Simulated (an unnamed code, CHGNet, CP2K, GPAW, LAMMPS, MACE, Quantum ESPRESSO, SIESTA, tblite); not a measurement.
## Glassy 67P2O5-33MgO (mol %) (80 atoms) in CP2K

Aim: run glassy 67P2O5-33MgO (mol %) (80 atoms) in CP2K and see how near its forces come to a plane-wave reference.

Method: the method is named at each step, in CP2K 2026.2.

## (1) The structure

The cell holds 80 atoms: 20 P, 5 Mg and 55 O. Its edges and angles: a = 10.514 Å, b = 10.514 Å, c = 10.514 Å, α = 90.0°, β = 90.0°, γ = 90.0°. 80 atoms (20 P, 5 Mg, 55 O) placed at random at 2.32 g/cm³, melted at 4000 K for 10 ps at fixed volume with the Morse and Coulomb pair potential with partial charges (Pedone, Malavasi, Menziani, Cormack and Segre, J. Phys. Chem. B 110, 11780 (2006)). Quenched from 4000 K to 300 K at 25 K/ps and fixed volume, held 5 ps.

The yardstick, on the same geometry:

| Property | Result |
| --- | --- |
| method | Kohn-Sham DFT, PBE, SSSP efficiency 1.3.0 pseudopotentials, plane waves (Quantum ESPRESSO 7.5); sssp-pbe-1.3.0-efficiency, cutoffs 60/480 Ry, Γ point |
| r.m.s. force component | 1.479 eV/Å |
| longest force | 6.598 eV/Å |
| pressure | 2.264 GPa |
| gap (highest filled to lowest empty level) | 1.154 eV |
| time | 2 min on 4 MPI ranks of Arm Neoverse V2, shared host |
| CPU time | 7.8 min |

## (2) PBE, DZVP-MOLOPT-SR, 1200/50 Ry, OT DIIS

Method: Kohn-Sham DFT, PBE, GTH-PBE pseudopotentials, Gaussian and plane waves, DZVP-MOLOPT-SR-GTH, orbital transformation.

input.inp reads:

```
&GLOBAL
  PROJECT cell
  RUN_TYPE ENERGY_FORCE
  PRINT_LEVEL LOW
&END GLOBAL
&FORCE_EVAL
  METHOD QS
  STRESS_TENSOR ANALYTICAL
  &DFT
    BASIS_SET_FILE_NAME BASIS_MOLOPT
    POTENTIAL_FILE_NAME GTH_POTENTIALS
    &MGRID
      CUTOFF 1200
      REL_CUTOFF 50
      NGRIDS 5
    &END MGRID
    &QS
      EPS_DEFAULT 1.0E-12
    &END QS
    &SCF
      SCF_GUESS ATOMIC
      EPS_SCF 1.0E-06
      MAX_SCF 30
      &OT
        MINIMIZER DIIS
        PRECONDITIONER FULL_ALL
        ENERGY_GAP 0.001
      &END OT
      &OUTER_SCF
        EPS_SCF 1.0E-06
        MAX_SCF 8
      &END OUTER_SCF
      &PRINT
        &RESTART OFF
        &END RESTART
      &END PRINT
    &END SCF
    &XC
      &XC_FUNCTIONAL PBE
      &END XC_FUNCTIONAL
    &END XC
    &PRINT
      &MULLIKEN ON
      &END MULLIKEN
      &HIRSHFELD ON
        SHAPE_FUNCTION DENSITY
      &END HIRSHFELD
      &MO_CUBES
        NHOMO 1
        NLUMO 4
        WRITE_CUBE F
      &END MO_CUBES
    &END PRINT
  &END DFT
  &SUBSYS
    &CELL
      A 10.51380 0.00000 0.00000
      B 0.00000 10.51380 0.00000
      C 0.00000 0.00000 10.51380
    &END CELL
    &COORD
      P 0.83259 0.79221 5.96322
      P 6.05658 4.80712 0.91302
      P 5.56317 3.67279 6.15604
      P 0.46092 5.77975 7.26230
      P 6.74965 3.06961 8.97900
      P 5.48105 10.43968 2.40251
      P 4.19185 7.20826 0.60097
      P 2.03947 3.84532 2.89908
      P 9.73021 3.95456 9.37253
      P 2.11212 10.40267 8.60123
      P 10.41255 8.97921 10.31425
      P 6.21134 0.91449 5.20738
      P 5.92558 6.47587 4.93549
      P 10.37218 3.58121 5.12001
      P 8.97889 5.56432 1.43398
      P 3.17874 6.66060 3.44832
      P 7.95716 8.42671 8.43385
      P 8.66873 9.66586 5.71131
      P 10.00767 0.85309 1.71848
      P 3.22490 5.65401 8.67935
      Mg 2.26352 2.81349 10.20375
      Mg 7.94633 8.11466 2.84030
      Mg 5.54929 10.35273 9.84744
      Mg 4.82678 8.82770 7.22077
      Mg 2.46612 0.71178 3.12775
      O 6.57533 9.02158 8.58410
      O 0.10924 7.17010 7.07379
      O 2.94176 2.68459 3.18757
      O 1.65540 0.51423 4.79934
      O 2.23965 7.61883 4.08903
      O 6.17444 3.53958 7.61840
      O 3.37093 4.26398 9.28715
      O 1.82814 3.91502 1.40244
      O 9.11504 8.83727 9.45432
      O 4.46447 6.45453 4.27964
      O 6.06057 0.68119 3.70874
      O 9.98306 9.90137 0.96695
      O 9.56262 0.70306 3.11293
      O 1.47677 0.41519 7.29595
      O 3.66437 7.08146 2.03137
      O 5.74779 0.63430 1.12182
      O 5.99655 7.70525 5.84893
      O 6.86593 6.60309 3.77487
      O 3.14678 9.33941 8.21107
      O 5.20233 0.15729 6.09716
      O 8.73087 7.05245 1.38561
      O 10.02344 10.43694 5.94040
      O 8.44290 9.03482 7.10743
      O 4.55973 8.57852 0.13699
      O 8.29675 3.41394 8.96901
      O 5.35121 6.16077 0.62294
      O 0.26915 2.92431 9.39408
      O 0.98188 1.01542 1.78514
      O 0.34170 2.27971 5.95386
      O 4.04340 10.20890 2.77259
      O 6.10368 2.41512 5.48169
[... 20 atom lines left out ...]
      O 0.37292 4.79976 6.00611
      O 6.30860 9.12829 2.36855
      O 9.21724 1.89995 1.00018
      O 9.66618 5.19298 2.70835
    &END COORD
    &KIND P
      BASIS_SET DZVP-MOLOPT-SR-GTH-q5
      POTENTIAL GTH-PBE-q5
    &END KIND
    &KIND Mg
      BASIS_SET DZVP-MOLOPT-SR-GTH-q10
      POTENTIAL GTH-PBE-q10
    &END KIND
    &KIND O
      BASIS_SET DZVP-MOLOPT-SR-GTH-q6
      POTENTIAL GTH-PBE-q6
    &END KIND
  &END SUBSYS
  &PRINT
    &FORCES ON
    &END FORCES
    &STRESS_TENSOR ON
    &END STRESS_TENSOR
  &END PRINT
&END FORCE_EVAL
```

Started as:

```
$ OMP_NUM_THREADS=1 cp2k.psmp -i input.inp > output.txt
```

Numbers of over 12 decimals in the logs are rounded to 6 here.

The log of the run:

```text
CP2K| version string:                                       CP2K version 2026.2
 CP2K| Input file name                                                 input.inp
 GLOBAL| Basis set file name                                        BASIS_MOLOPT
 GLOBAL| Potential file name                                      GTH_POTENTIALS
 GLOBAL| Run type                                                   ENERGY_FORCE
 GLOBAL| Total number of message passing processes                             1
 GLOBAL| Number of threads for this process                                    1
 TOTAL NUMBERS AND MAXIMUM NUMBERS
  Total number of            - Atomic kinds:                                   3
                             - Atoms:                                         80
                             - Shell sets:                                    80
                             - Shells:                                       400
                             - Primitive Cartesian functions:                390
                             - Cartesian basis functions:                   1095
                             - Spherical basis functions:                   1020
  Maximum angular momentum of- Orbital basis functions:                        2
                             - Local part of the GTH pseudopotential:          2
                             - Non-local part of the GTH pseudopotential:      2
 SCF PARAMETERS         Density guess:                                    ATOMIC
                        max_scf:                                              30
                        eps_scf:                                        1.00E-06
                        Outer loop SCF in use
                        eps_scf                                         1.00E-06
                        max_scf                                                8
 Extrapolation method: initial_guess
 Number of electrons:                                                        480
[... lines left out ...]
  Step     Update method      Convergence         Total energy    Change
[... lines left out ...]
  Total energy:                                             -1331.582116
[... lines left out ...]
                                         using   7 DIIS vectors
                                         safer DIIS on
  Preconditioner : FULL_ALL            : diagonalization, state selective
  Precond_solver : DEFAULT
  stepsize       :    0.15000000                  energy_gap     :    0.00100000
  eps_taylor     :   0.10000E-15                  max_taylor     :             4
  ----------------------------------- OT ---------------------------------------
  Step     Update method      Convergence         Total energy    Change
[...]
5 OT DIIS     0.15E+00     0.00000131     -1331.5832128088 -1.47E-07
     6 OT DIIS     0.15E+00     0.00000056     -1331.5832128226 -1.38E-08
  *** SCF run converged in     6 steps ***
  Electronic density on regular grids:       -480.0000000003       -0.0000000003
  Core density on regular grids:              479.9999999998       -0.0000000002
  Total charge density on r-space grids:       -0.0000000005
  Total charge density g-space grids:          -0.0000000005
  Overlap energy of the core charge distribution:               5.54835e-06
  Self energy of the core charge distribution:              -3343.692115
  Core Hamiltonian energy:                                    953.815122
  Hartree energy:                                            1333.240682
  Exchange-correlation energy:                               -274.946907
  Total energy:                                             -1331.583213
  outer SCF iter =    2 RMS gradient =   0.56E-06 energy =      -1331.5832128226
  outer SCF loop converged in   2 iterations or   36 steps
 !-----------------------------------------------------------------------------!
                     Mulliken Population Analysis
 #  Atom  Element  Kind  Atomic population                           Net charge
       1     P        1          4.218522                              0.781478
       2     P        1          4.335154                              0.664846
       3     P        1          4.263268                              0.736732
[...]
79     O        3          6.495697                             -0.495697
      80     O        3          6.400057                             -0.400057
 # Total charge                            480.000000                 -0.000000
 !-----------------------------------------------------------------------------!
 !-----------------------------------------------------------------------------!
                           Hirshfeld Charges
  #Atom  Element  Kind  Ref Charge     Population                    Net charge
      1       P      1       5.000          4.399                         0.601
      2       P      1       5.000          4.464                         0.536
      3       P      1       5.000          4.430                         0.570
[...]
79       O      3       6.000          6.433                        -0.433
     80       O      3       6.000          6.341                        -0.341
  Total Charge                                                           -0.000
 !-----------------------------------------------------------------------------!
  Eigenvalues of the occupied subspace spin            1
      -2.72866930     -2.72813978     -2.69425307     -2.65351670
      -2.64128526     -1.50630356     -1.50588212     -1.50437939
      -1.50294846     -1.50268165     -1.50230124     -1.47191986
[...]
0.07791902      0.10011024      0.11889942      0.14644501
 Fermi Energy [eV] :    3.984971
  Using OT eigensolver for additional unoccupied orbitals spin            1
  Lowest Eigenvalues of the unoccupied subspace spin            1
 OT| Eigensolver reached convergence in 283 iterations
       0.16811118      0.19873730      0.20974351      0.21470551
 HOMO - LUMO gap [eV] :    0.589566
 ENERGY| Total FORCE_EVAL ( QS ) energy [hartree]          -1331.583213
 FORCES| Atomic forces [hartree/bohr]
 FORCES|   Atom     x               y               z               |f|
 FORCES|      1 -3.50275516E-02  7.28210641E-03 -5.19503368E-02   6.30776976E-02
 FORCES|      2 -3.42721400E-02 -2.15578901E-02  6.46066099E-02   7.62452376E-02
 FORCES|      3 -1.25257727E-01  5.23219514E-02  3.02012027E-02   1.39065443E-01
[...]
FORCES|     79 -2.10411668E-03 -5.34902236E-03 -3.09400321E-02   3.14694286E-02
 FORCES|     80 -1.20863392E-02 -1.00392073E-02 -3.01938528E-02   3.40372447E-02
 FORCES| Sum     1.99391453E-03  2.25356236E-03  2.10139638E-02
 FORCES| Total atomic force                                       2.12283045E-02
 STRESS| Analytical stress tensor [bar]
 STRESS|                        x                   y                   z
 STRESS|      x        3.65463739750E+04   1.67227637701E+03   2.58019408230E+03
 STRESS|      y        1.67227637701E+03   1.78164439865E+04  -5.75360624072E+03
 STRESS|      z        2.58019408230E+03  -5.75360624072E+03   3.63944071212E+04
 STRESS| 1/3 Trace                                             3.02524083609E+04
```

Banners, paths, timers and routine set-up lines are dropped from the logs unmarked, and long logs keep their key lines alone; longer cuts are marked.

Against the reference:

```yaml
r_m_s_force_component: 1.594 eV/Å
r_m_s_difference_of_force_components: 237.2 meV/Å
longest_difference_of_force_vectors: 917.4 meV/Å
force_difference_over_r_m_s_force: 16.04 %
slope_of_forces_against_the_reference_s: 1.068
correlation_of_force_components: 0.9909
spacing_of_highest_filled_and_lowest_empty_level: 0.5896 eV
gap_difference: -0.5641 eV
pressure: 3.025 GPa
pressure_difference: 0.7612 GPa
```

Length of the force difference by element (eV/Å):

| element | atoms | mean | most |
| --- | --- | --- | --- |
| Mg | 5 | 0.75 | 0.92 |
| O | 55 | 0.27 | 0.56 |
| P | 20 | 0.52 | 0.85 |

A closer look about O80, which has 1 bonded neighbour where the commonest count for O is 2: 14 atoms, nearest first, numbered in the order of the input, with positions taken from that point.

| atom | x | y | z | distance (Å) | bonds | Hirshfeld charge (e) | Fx | Fy | Fz (eV/Å) |
| --- | --- | --- | --- | --- | --- | --- | --- | --- | --- |
| O80 | 0.00 | 0.00 | 0.00 | 0.00 | 1 | -0.34 | -0.62 | -0.52 | -1.55 |
| P15 | -0.69 | 0.37 | -1.27 | 1.49 | 4 | 0.50 | 1.84 | 1.78 | 3.80 |
| O46 | -0.94 | 1.86 | -1.32 | 2.47 | 2 | -0.33 | -0.20 | 0.64 | -1.13 |
| O57 | -0.05 | -0.39 | -2.54 | 2.57 | 2 | -0.15 | 0.69 | -0.14 | -1.62 |
| O72 | 1.61 | -1.67 | 1.15 | 2.59 | 2 | -0.13 | -0.54 | 0.60 | 0.31 |
| O76 | -2.16 | -0.16 | -1.49 | 2.62 | 2 | -0.15 | -0.53 | -1.08 | -0.13 |
| P14 | 0.71 | -1.61 | 2.41 | 2.99 | 4 | 0.56 | -2.06 | 0.25 | -0.06 |
| O61 | -0.76 | -1.63 | 2.50 | 3.08 | 1 | -0.33 | 0.33 | -0.06 | -0.72 |
| P8 | 2.89 | -1.35 | 0.19 | 3.19 | 4 | 0.53 | 0.92 | -2.90 | -3.20 |
| O33 | 2.68 | -1.28 | -1.31 | 3.24 | 2 | -0.33 | -0.85 | 0.46 | 0.05 |
| O43 | -2.80 | 1.41 | 1.07 | 3.31 | 2 | -0.32 | 0.22 | -0.62 | 0.32 |
| Mg22 | -1.72 | 2.92 | 0.13 | 3.39 | 4 | 0.60 | -0.80 | 0.43 | 0.38 |
| O73 | 3.44 | 0.06 | 0.55 | 3.49 | 2 | -0.15 | -0.31 | -0.46 | 1.00 |
| O77 | 1.22 | -0.39 | 3.30 | 3.54 | 2 | -0.17 | 1.84 | 0.81 | -0.14 |

Forces lie 16 % from the reference's.

The forces add up to 1.1 eV/Å instead of zero, usually a sign of too coarse a grid.

## (3) PBE, DZVP-MOLOPT-SR, 1200/50 Ry, TC2 filter 1e-05, SCF 1e-06

Method: Kohn-Sham DFT, PBE, GTH-PBE pseudopotentials, Gaussian and plane waves, DZVP-MOLOPT-SR-GTH, linear-scaling purification of the density matrix.

input.inp reads:

```
&GLOBAL
  PROJECT cell
  RUN_TYPE ENERGY_FORCE
  PRINT_LEVEL LOW
&END GLOBAL
&FORCE_EVAL
  METHOD QS
  STRESS_TENSOR ANALYTICAL
  &DFT
    BASIS_SET_FILE_NAME BASIS_MOLOPT
    POTENTIAL_FILE_NAME GTH_POTENTIALS
    &MGRID
      CUTOFF 1200
      REL_CUTOFF 50
      NGRIDS 5
    &END MGRID
    &QS
      EPS_DEFAULT 1.0E-10
      LS_SCF T
    &END QS
    &LS_SCF
      PURIFICATION_METHOD TC2
      EPS_FILTER 1.0E-05
      EPS_SCF 1.0E-06
      MAX_SCF 60
      S_PRECONDITIONER ATOMIC
      MIXING_FRACTION 0.45
      REPORT_ALL_SPARSITIES F
    &END LS_SCF
    &XC
      &XC_FUNCTIONAL PBE
      &END XC_FUNCTIONAL
    &END XC
    &PRINT
      &MULLIKEN ON
      &END MULLIKEN
    &END PRINT
  &END DFT
  &SUBSYS
    &CELL
      A 10.51380 0.00000 0.00000
      B 0.00000 10.51380 0.00000
      C 0.00000 0.00000 10.51380
    &END CELL
    &TOPOLOGY
      COORD_FILE_NAME structure.xyz
      COORD_FILE_FORMAT XYZ
    &END TOPOLOGY
    &KIND P
      BASIS_SET DZVP-MOLOPT-SR-GTH-q5
      POTENTIAL GTH-PBE-q5
    &END KIND
    &KIND Mg
      BASIS_SET DZVP-MOLOPT-SR-GTH-q10
      POTENTIAL GTH-PBE-q10
    &END KIND
    &KIND O
      BASIS_SET DZVP-MOLOPT-SR-GTH-q6
      POTENTIAL GTH-PBE-q6
    &END KIND
  &END SUBSYS
  &PRINT
    &FORCES ON
    &END FORCES
    &STRESS_TENSOR ON
    &END STRESS_TENSOR
  &END PRINT
&END FORCE_EVAL
```

structure.xyz reads:

```xyz
80

P 0.83259 0.79221 5.96322
P 6.05658 4.80712 0.91302
P 5.56317 3.67279 6.15604
P 0.46092 5.77975 7.26230
P 6.74965 3.06961 8.97900
P 5.48105 10.43968 2.40251
P 4.19185 7.20826 0.60097
P 2.03947 3.84532 2.89908
P 9.73021 3.95456 9.37253
P 2.11212 10.40267 8.60123
P 10.41255 8.97921 10.31425
P 6.21134 0.91449 5.20738
P 5.92558 6.47587 4.93549
P 10.37218 3.58121 5.12001
P 8.97889 5.56432 1.43398
P 3.17874 6.66060 3.44832
P 7.95716 8.42671 8.43385
P 8.66873 9.66586 5.71131
P 10.00767 0.85309 1.71848
P 3.22490 5.65401 8.67935
[... 56 atom lines left out ...]
O 0.37292 4.79976 6.00611
O 6.30860 9.12829 2.36855
O 9.21724 1.89995 1.00018
O 9.66618 5.19298 2.70835
```

The log of the run:

```text
CP2K| version string:                                       CP2K version 2026.2
 CP2K| Input file name                                                 input.inp
 GLOBAL| Basis set file name                                        BASIS_MOLOPT
 GLOBAL| Potential file name                                      GTH_POTENTIALS
[... lines left out ...]
 Re-scaling the density matrix to get the right number of electrons
[... lines left out ...]
 SCF run converged in    12 steps.
[... lines left out ...]
 ENERGY| Total FORCE_EVAL ( QS ) energy [hartree]          -1331.582820
[... lines left out ...]
 FORCES|      1 -3.37484152E-02  6.07254710E-03 -5.33604659E-02   6.34284690E-02
 FORCES|      2 -3.62547066E-02 -2.31097965E-02  6.66010425E-02   7.92727273E-02
 FORCES|      3 -1.33361847E-01  5.15475820E-02  3.01667803E-02   1.46125187E-01
[...]
FORCES|     79 -2.56034228E-03 -4.74485839E-03 -3.14815545E-02   3.19399015E-02
 FORCES|     80 -1.29637953E-02 -9.44283639E-03 -3.19207309E-02   3.57233846E-02
 FORCES| Sum     1.99298257E-03  2.25343986E-03  2.10127635E-02
 FORCES| Total atomic force                                       2.12270158E-02
 STRESS| Analytical stress tensor [bar]
 STRESS|                        x                   y                   z
 STRESS|      x        3.74332943881E+04   1.65525425757E+03   3.04299149989E+03
 STRESS|      y        1.65525425757E+03   1.94349788491E+04  -5.78671796749E+03
 STRESS|      z        3.04299149989E+03  -5.78671796749E+03   3.77979124879E+04
 STRESS| 1/3 Trace                                             3.15553952417E+04
```

Compared with the plane-wave run:

* r.m.s. force component: 1.622 eV/Å
* r.m.s. difference of force components: 272.1 meV/Å
* longest difference of force vectors: 1046 meV/Å
* force difference over r.m.s. force: 18.4 %
* slope of forces against the reference's: 1.085
* correlation of force components: 0.9888
* pressure: 3.155 GPa
* pressure difference: 0.8915 GPa
* energy less the same-level run's: 0.1337 meV/atom
* r.m.s. force difference from the same-level run: 65.05 meV/Å

Against the first run (16 %), the force difference from the reference is 18 % (12 SCF steps against 36).

The forces add up to 1.1 eV/Å instead of zero, usually a sign of too coarse a grid.

[end of part 1 of 2]

[Also dropped from logs without a mark: logging warnings of Python, and SIESTA's first energy breakdown and zero terms.]

[Logs are printed without paths, hosts, clocks, repeated set-up lines and the standing remarks that a program may print on its own settings, such as how far it seeks lower states.]

[Hosts, paths, dates, database ids (printed as entryN), source tags and the programs' standing remarks are cut or masked in the printed files.]
